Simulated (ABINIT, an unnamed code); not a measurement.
# How the form of the self-energy moves the gap of SrCl2 (Fm-3m), part 2 of 2

How much does the gap of SrCl2 (Fm-3m) depend on the approximation to the self-energy?

ABINIT 10.8.3.22 (patched build); PBE and many-body steps on it, plane waves. Known limits of the many-body steps: not at the basis limit; no spin-orbit coupling; coarse k mesh.

So far. Step 5 (G0W0, Hybertsen-Louie plasmon pole): Against G0W0 in ABINIT (2×2×2 mesh, 68 bands, screening to 114.3 eV, Godby-Needs plasmon pole), the gap moves by +0.102 eV. Step 6 (G0W0, Engel-Farid plasmon pole): Against G0W0 in ABINIT (2×2×2 mesh, 68 bands, screening to 114.3 eV, Godby-Needs plasmon pole), the gap moves by +0.057 eV.

### Step 7. One-shot COHSEX

This step: one-shot COHSEX on PBE, plane waves, norm-conserving pseudopotentials.

run.abi

```
acell 3*1.0 Angstrom
rprim 
  -0.000000000000 3.488350000000 3.488350000000
  3.488350000000 0.000000000000 3.488350000000
  3.488350000000 3.488350000000 -0.000000000000
ntypat 2
znucl 38 17
natom 3
typat 1 2 2
xred 
  0.000000000000 0.000000000000 0.000000000000
  0.250000000000 0.250000000000 0.250000000000
  0.750000000000 0.750000000000 0.750000000000
pp_dirpath "pseudos"
pseudos "Sr.upf, Cl.upf"
ecut 28
ngkpt 2 2 2
nshiftk 1
shiftk 0 0 0
kptopt 1
chksymbreak 0
istwfk *1
occopt 1
irdwfk 1
optdriver 4
nband 68
gwcalctyp 7
ecutsigx 28
symsigma 1
nkptgw 2
kptgw 
  0.5000000000 0.5000000000 0.0000000000
  0.0000000000 0.0000000000 0.0000000000
bdgw 
  10 14
  10 15
ecuteps 4.2
irdscr 1
indata_prefix "in"
outdata_prefix "out"
tmpdata_prefix "tmp"
```

On the command line:

```sh
$ abinit run.abi > log
```

Numbers of over 12 decimals in the logs are rounded to 6 here.

What it wrote:

```text
.Version 10.8.3.22 of ABINIT. v10.8.2 released Aug 2026.

 Symmetries : space group Fm -3 m (#225); Bravais cF (face-center cubic)
[... echo of the input left out ...]
== DATASET  1 ==================================================================
-   mpi_nproc: 1, omp_nthreads: -1 (-1 if OMP is not activated)

--- !DatasetInfo
iteration_state: {dtset: 1, }
dimensions: {natom: 3, nkpt: 3, mband: 68, nsppol: 1, nspinor: 1, nspden: 1, mpw: 4088, }
cutoff_energies: {ecut:  28.0, pawecutdg:  -1.0, }
[...]
Band     E0 <VxcDFT>   SigX SigC(E0)      Z dSigC/dE  Sig(E)    E-E0       E
[...]
14   7.776  -9.730  -4.691  -4.347   1.000   0.000  -9.038   0.692   8.467
       15   7.776  -9.730  -4.691  -4.347   1.000   0.000  -9.038   0.692   8.467

== END DATASET(S) ==============================================================
================================================================================

 -outvars: echo values of variables after computation  --------
           etotal      0.0000000000E+00
            nband          68
             nkpt           3
          spgroup         225
 [... the other variables as echoed above ...]

 Calculation completed.
```

Numbers from this step:

| Quantity | Value |
| --- | --- |
| quasiparticle gap on the points computed | 8.562 eV |
| starting gap on the mesh | 5.343 eV |
| k of the valence top | 0.5, 0.5, 0 |
| k of the conduction bottom | 0, 0, 0 |
| least direct quasiparticle gap on the computed points | 8.947 eV |

Against G0W0 in ABINIT (2×2×2 mesh, 68 bands, screening to 114.3 eV, Godby-Needs plasmon pole), the gap moves by +1.301 eV.

### Step 8. One-shot Hartree-Fock

This step: one-shot Hartree-Fock on PBE, plane waves, norm-conserving pseudopotentials.

run.abi, as its differences from that of step 7:

```diff
@@ -25,4 +25,4 @@
 optdriver 4
-nband 68
-gwcalctyp 7
+nband 16
+gwcalctyp 5
 ecutsigx 28
@@ -36,4 +36,3 @@
   10 15
-ecuteps 4.2
-irdscr 1
+ixc_sigma 40
 indata_prefix "in"
```

On the command line:

```sh
$ abinit run.abi > log
```

What it wrote:

```text
.Version 10.8.3.22 of ABINIT. v10.8.2 released Aug 2026.

 Symmetries : space group Fm -3 m (#225); Bravais cF (face-center cubic)
[... echo of the input left out ...]
== DATASET  1 ==================================================================
-   mpi_nproc: 1, omp_nthreads: -1 (-1 if OMP is not activated)

--- !DatasetInfo
iteration_state: {dtset: 1, }
dimensions: {natom: 3, nkpt: 3, mband: 16, nsppol: 1, nspinor: 1, nspden: 1, mpw: 4088, }
cutoff_energies: {ecut:  28.0, pawecutdg:  -1.0, }
[...]
Band     E0 <VxcDFT>   SigX SigC(E0)      Z dSigC/dE  Sig(E)    E-E0       E
[...]
14   7.776  -9.730  -4.691   0.000   1.000   0.000  -4.691   5.039  12.815
       15   7.776  -9.730  -4.691   0.000   1.000   0.000  -4.691   5.039  12.815

== END DATASET(S) ==============================================================
================================================================================

 -outvars: echo values of variables after computation  --------
           etotal      0.0000000000E+00
            nband          16
             nkpt           3
          spgroup         225
 [... the other variables as echoed above ...]

 Calculation completed.
```

Numbers from this step:

- quasiparticle gap on the points computed: 13.16 eV
- starting gap on the mesh: 5.343 eV
- k of the valence top: 0.5, 0.5, 0
- k of the conduction bottom: 0, 0, 0
- least direct quasiparticle gap on the computed points: 13.61 eV

Against G0W0 in ABINIT (2×2×2 mesh, 68 bands, screening to 114.3 eV, Godby-Needs plasmon pole), the gap moves by +5.900 eV.

### Step 9. Screening, 2×2×2 mesh, 68 bands, screening to 114.3 eV

This step: RPA screening on PBE, plane waves, norm-conserving pseudopotentials.

run.abi, as its differences from that of step 8:

```diff
@@ -24,15 +24,14 @@
 irdwfk 1
-optdriver 4
-nband 16
-gwcalctyp 5
-ecutsigx 28
-symsigma 1
-nkptgw 2
-kptgw 
-  0.5000000000 0.5000000000 0.0000000000
-  0.0000000000 0.0000000000 0.0000000000
-bdgw 
-  10 14
-  10 15
-ixc_sigma 40
+optdriver 3
+nband 68
+ecuteps 4.2
+inclvkb 2
+awtr 1
+symchi 1
+gwcalctyp 2
+nfreqre 16
+freqremax 40 eV
+nfreqim 8
+spmeth 1
+nomegasf 120
 indata_prefix "in"
```

On the command line:

```sh
$ abinit run.abi > log
```

What it wrote:

```text
.Version 10.8.3.22 of ABINIT. v10.8.2 released Aug 2026.

 Symmetries : space group Fm -3 m (#225); Bravais cF (face-center cubic)
[... echo of the input left out ...]
== DATASET  1 ==================================================================
-   mpi_nproc: 1, omp_nthreads: -1 (-1 if OMP is not activated)

--- !DatasetInfo
iteration_state: {dtset: 1, }
dimensions: {natom: 3, nkpt: 3, mband: 68, nsppol: 1, nspinor: 1, nspden: 1, mpw: 4088, }
cutoff_energies: {ecut:  28.0, pawecutdg:  -1.0, }
electrons: {nelect:   2.40000000E+01, charge:   0.00000000E+00, occopt:   1.00000000E+00, tsmear:   1.00000000E-02, }

 SCREENING: Calculation of the susceptibility and dielectric matrices

 Based on a program developped by R.W. Godby, V. Olevano, G. Onida, and L. Reining.
 Incorporated in ABINIT by V. Olevano, G.-M. Rignanese, and M. Torrent.
.Using double precision arithmetic ; gwpc =  8

[... cell and pseudopotentials left out ...]
--------------------------------------------------------------------------------

 ==== K-mesh for the wavefunctions ====
 Number of points in the irreducible wedge :     3
[... list of points left out ...]
 Together with 48 symmetry operations and time-reversal symmetry
 yields     8 points in the full Brillouin Zone.

 ==== Q-mesh for the screening function ====
 Number of points in the irreducible wedge :     3
[... list of points left out ...]
 Together with 48 symmetry operations and time-reversal symmetry
 yields     8 points in the full Brillouin Zone.

 setmesh: FFT mesh size selected  =    32x   32x   32
          total number of points  =        32768

 vcoul_init : cutoff-mode = AUXILIARY_FUNCTION
 q-points for optical limit:   1
     1)      0.000010    0.000020    0.000030

- screening: taking advantage of time-reversal symmetry
- Maximum band index for partially occupied states nbvw = 12
- Remaining bands to be divided among processors   nbcw = 56
- Number of bands treated by each node ~56

 Number of electrons calculated from density =   24.0000; Expected =   24.0000
 average of density, n =  0.041891
 r_s =    1.7862
 omega_plasma =   19.7432 [eV]

 calculating chi0 at frequencies [eV] :
  1    0.000000E+00    0.000000E+00
  2    2.666667E+00    0.000000E+00
  3    5.333333E+00    0.000000E+00
[...]
23    0.000000E+00    5.028253E+01
 24    0.000000E+00    7.079835E+01

--------------------------------------------------------------------------------
  q-point number  1        q = ( 0.000000, 0.000000, 0.000000) [r.l.u.]
--------------------------------------------------------------------------------
[... chi0 elements left out ...]
  [... further frequencies ...]

 No. of calculated frequencies >  15, stop printing
 For q-point:  0.000010 0.000020 0.000030
  dielectric constant =   2.8665
  dielectric constant without local fields =   3.3743

  Average fulfillment of the sum rule on Im[epsilon] for q-point    1 :     60.57  [%]
[... wings left out ...]
  q-point number  2        q = ( 0.500000, 0.000000, 0.000000) [r.l.u.]
--------------------------------------------------------------------------------
[... chi0 elements left out ...]
  [... further frequencies ...]

 No. of calculated frequencies >  15, stop printing
  Average fulfillment of the sum rule on Im[epsilon] for q-point    2 :     69.27  [%]

 [... 1 further q-points ...]
```

This step gave:

```
ε∞ with local fields, on this mesh, along the program's q direction : 2.866
the same without local fields                                       : 3.374
plasma frequency                                                    : 19.74 eV
plane waves in the screening matrix                                 : 259
```

### Step 10. G0W0, contour deformation

This step: G0W0 on PBE, plane waves, norm-conserving pseudopotentials.

run.abi, as its differences from that of step 9:

```diff
@@ -24,14 +24,16 @@
 irdwfk 1
-optdriver 3
+optdriver 4
 nband 68
+gwcalctyp 2
+ecutsigx 28
+symsigma 1
+nkptgw 2
+kptgw 
+  0.5000000000 0.5000000000 0.0000000000
+  0.0000000000 0.0000000000 0.0000000000
+bdgw 
+  10 14
+  10 15
 ecuteps 4.2
-inclvkb 2
-awtr 1
-symchi 1
-gwcalctyp 2
-nfreqre 16
-freqremax 40 eV
-nfreqim 8
-spmeth 1
-nomegasf 120
+irdscr 1
 indata_prefix "in"
```

On the command line:

```sh
$ abinit run.abi > log
```

What it wrote:

```text
.Version 10.8.3.22 of ABINIT. v10.8.2 released Aug 2026.

 Symmetries : space group Fm -3 m (#225); Bravais cF (face-center cubic)
[... echo of the input left out ...]
== DATASET  1 ==================================================================
-   mpi_nproc: 1, omp_nthreads: -1 (-1 if OMP is not activated)

--- !DatasetInfo
iteration_state: {dtset: 1, }
dimensions: {natom: 3, nkpt: 3, mband: 68, nsppol: 1, nspinor: 1, nspden: 1, mpw: 4088, }
cutoff_energies: {ecut:  28.0, pawecutdg:  -1.0, }
[...]
Band     E0 <VxcDFT>   SigX SigC(E0)      Z dSigC/dE  Sig(E)    E-E0       E
[...]
15   7.776  -9.730  -4.691  -2.939   0.854  -0.172  -7.938   1.792   9.568
       15   0.000   0.000   0.000  -0.000   0.000   0.000  -0.000  -0.000  -0.000

== END DATASET(S) ==============================================================
================================================================================

 -outvars: echo values of variables after computation  --------
           etotal      0.0000000000E+00
            nband          68
             nkpt           3
          spgroup         225
 [... the other variables as echoed above ...]

 Calculation completed.
```

This step gave:

```
G0W0 gap on the points computed              : 7.252 eV
starting gap on the mesh                     : 5.343 eV
k of the valence top                         : 0.5, 0.5, 0
k of the conduction bottom                   : 0, 0, 0
least direct G0W0 gap on the computed points : 7.65 eV
```

Against G0W0 in ABINIT (2×2×2 mesh, 68 bands, screening to 114.3 eV, Godby-Needs plasmon pole), the gap moves by −0.009 eV.

### Step 11. The runs together

```csv
run,mesh,bands,screening cutoff (eV),DFT gap (eV),gap on the mesh (eV),direct (eV),ε∞ used
"G0W0, Godby-Needs plasmon pole",2×2×2,68,114.3,5.343,7.261,7.663,2.86
"G0W0, Hybertsen-Louie plasmon pole",2×2×2,68,114.3,5.343,7.363,7.773,2.86
"G0W0, Engel-Farid plasmon pole",2×2×2,68,114.3,5.343,7.318,7.724,2.86
one-shot COHSEX,2×2×2,68,114.3,5.343,8.562,8.947,2.86
one-shot Hartree-Fock,2×2×2,-,-,5.343,13.161,13.613,-
"G0W0, contour deformation",2×2×2,68,114.3,5.343,7.252,7.650,2.87
```

### Step 12. Outcome

```
G0W0, Godby-Needs plasmon pole     : 7.261 eV
G0W0, Hybertsen-Louie plasmon pole : 7.363 eV
G0W0, Engel-Farid plasmon pole     : 7.318 eV
one-shot COHSEX                    : 8.562 eV
one-shot Hartree-Fock              : 13.161 eV
G0W0, contour deformation          : 7.252 eV
known limits                       : not at the basis limit; no spin-orbit coupling; coarse k mesh
```

What this shows: G0W0, Hybertsen-Louie plasmon pole: +0.102 eV against G0W0, Godby-Needs plasmon pole. G0W0, Engel-Farid plasmon pole: +0.057 eV against G0W0, Godby-Needs plasmon pole. One-shot COHSEX: +1.301 eV against G0W0, Godby-Needs plasmon pole. One-shot Hartree-Fock: +5.900 eV against G0W0, Godby-Needs plasmon pole. G0W0, contour deformation: −0.009 eV against G0W0, Godby-Needs plasmon pole. Bare exchange alone opens the gap to 13.16 eV; against G0W0, correlation takes back 5.90 eV. Static COHSEX lies above G0W0: it lacks the factor Z and overstates the Coulomb hole of the filled states. Bands and cutoff are finite, so the gap is not at the basis limit. The miss can reach some tenths of an eV and take either sign; the mesh is an error of its own. In the G0W0 runs levels were corrected at 2 k points alone, so a gap called «on the mesh» is the least over those, and an edge elsewhere would be missed. The 2×2×2 mesh is coarse for this cell, which bears on the long-range parts of exchange and screening. The many-body steps are scalar-relativistic: spin-orbit coupling is not in them.

[Paths, hosts, dates, memory and timing lines, banners, echoed tables and standing remarks are left out of the program output.]

[Logs are printed without paths, hosts, clocks, repeated set-up lines and the standing remarks that a program may print on its own settings, such as how far it seeks lower states.]

[Runs of the session that timed out or met a known fault of the program may be left out.]

[Hosts, paths, dates, database ids (printed as entryN), source tags and the programs' standing remarks are cut or masked in the printed files.]

[G0W0 gaps are taken among the corrected bands and points alone; a level outside them can change the order at an edge.]

[Where the unnamed code stands beside ABINIT at settings called matched, ABINIT's density can come from a denser mesh and the files from another edition; pairs whose starting gaps differed by over 0.03 eV were left out, so agreement reads better than it is.]
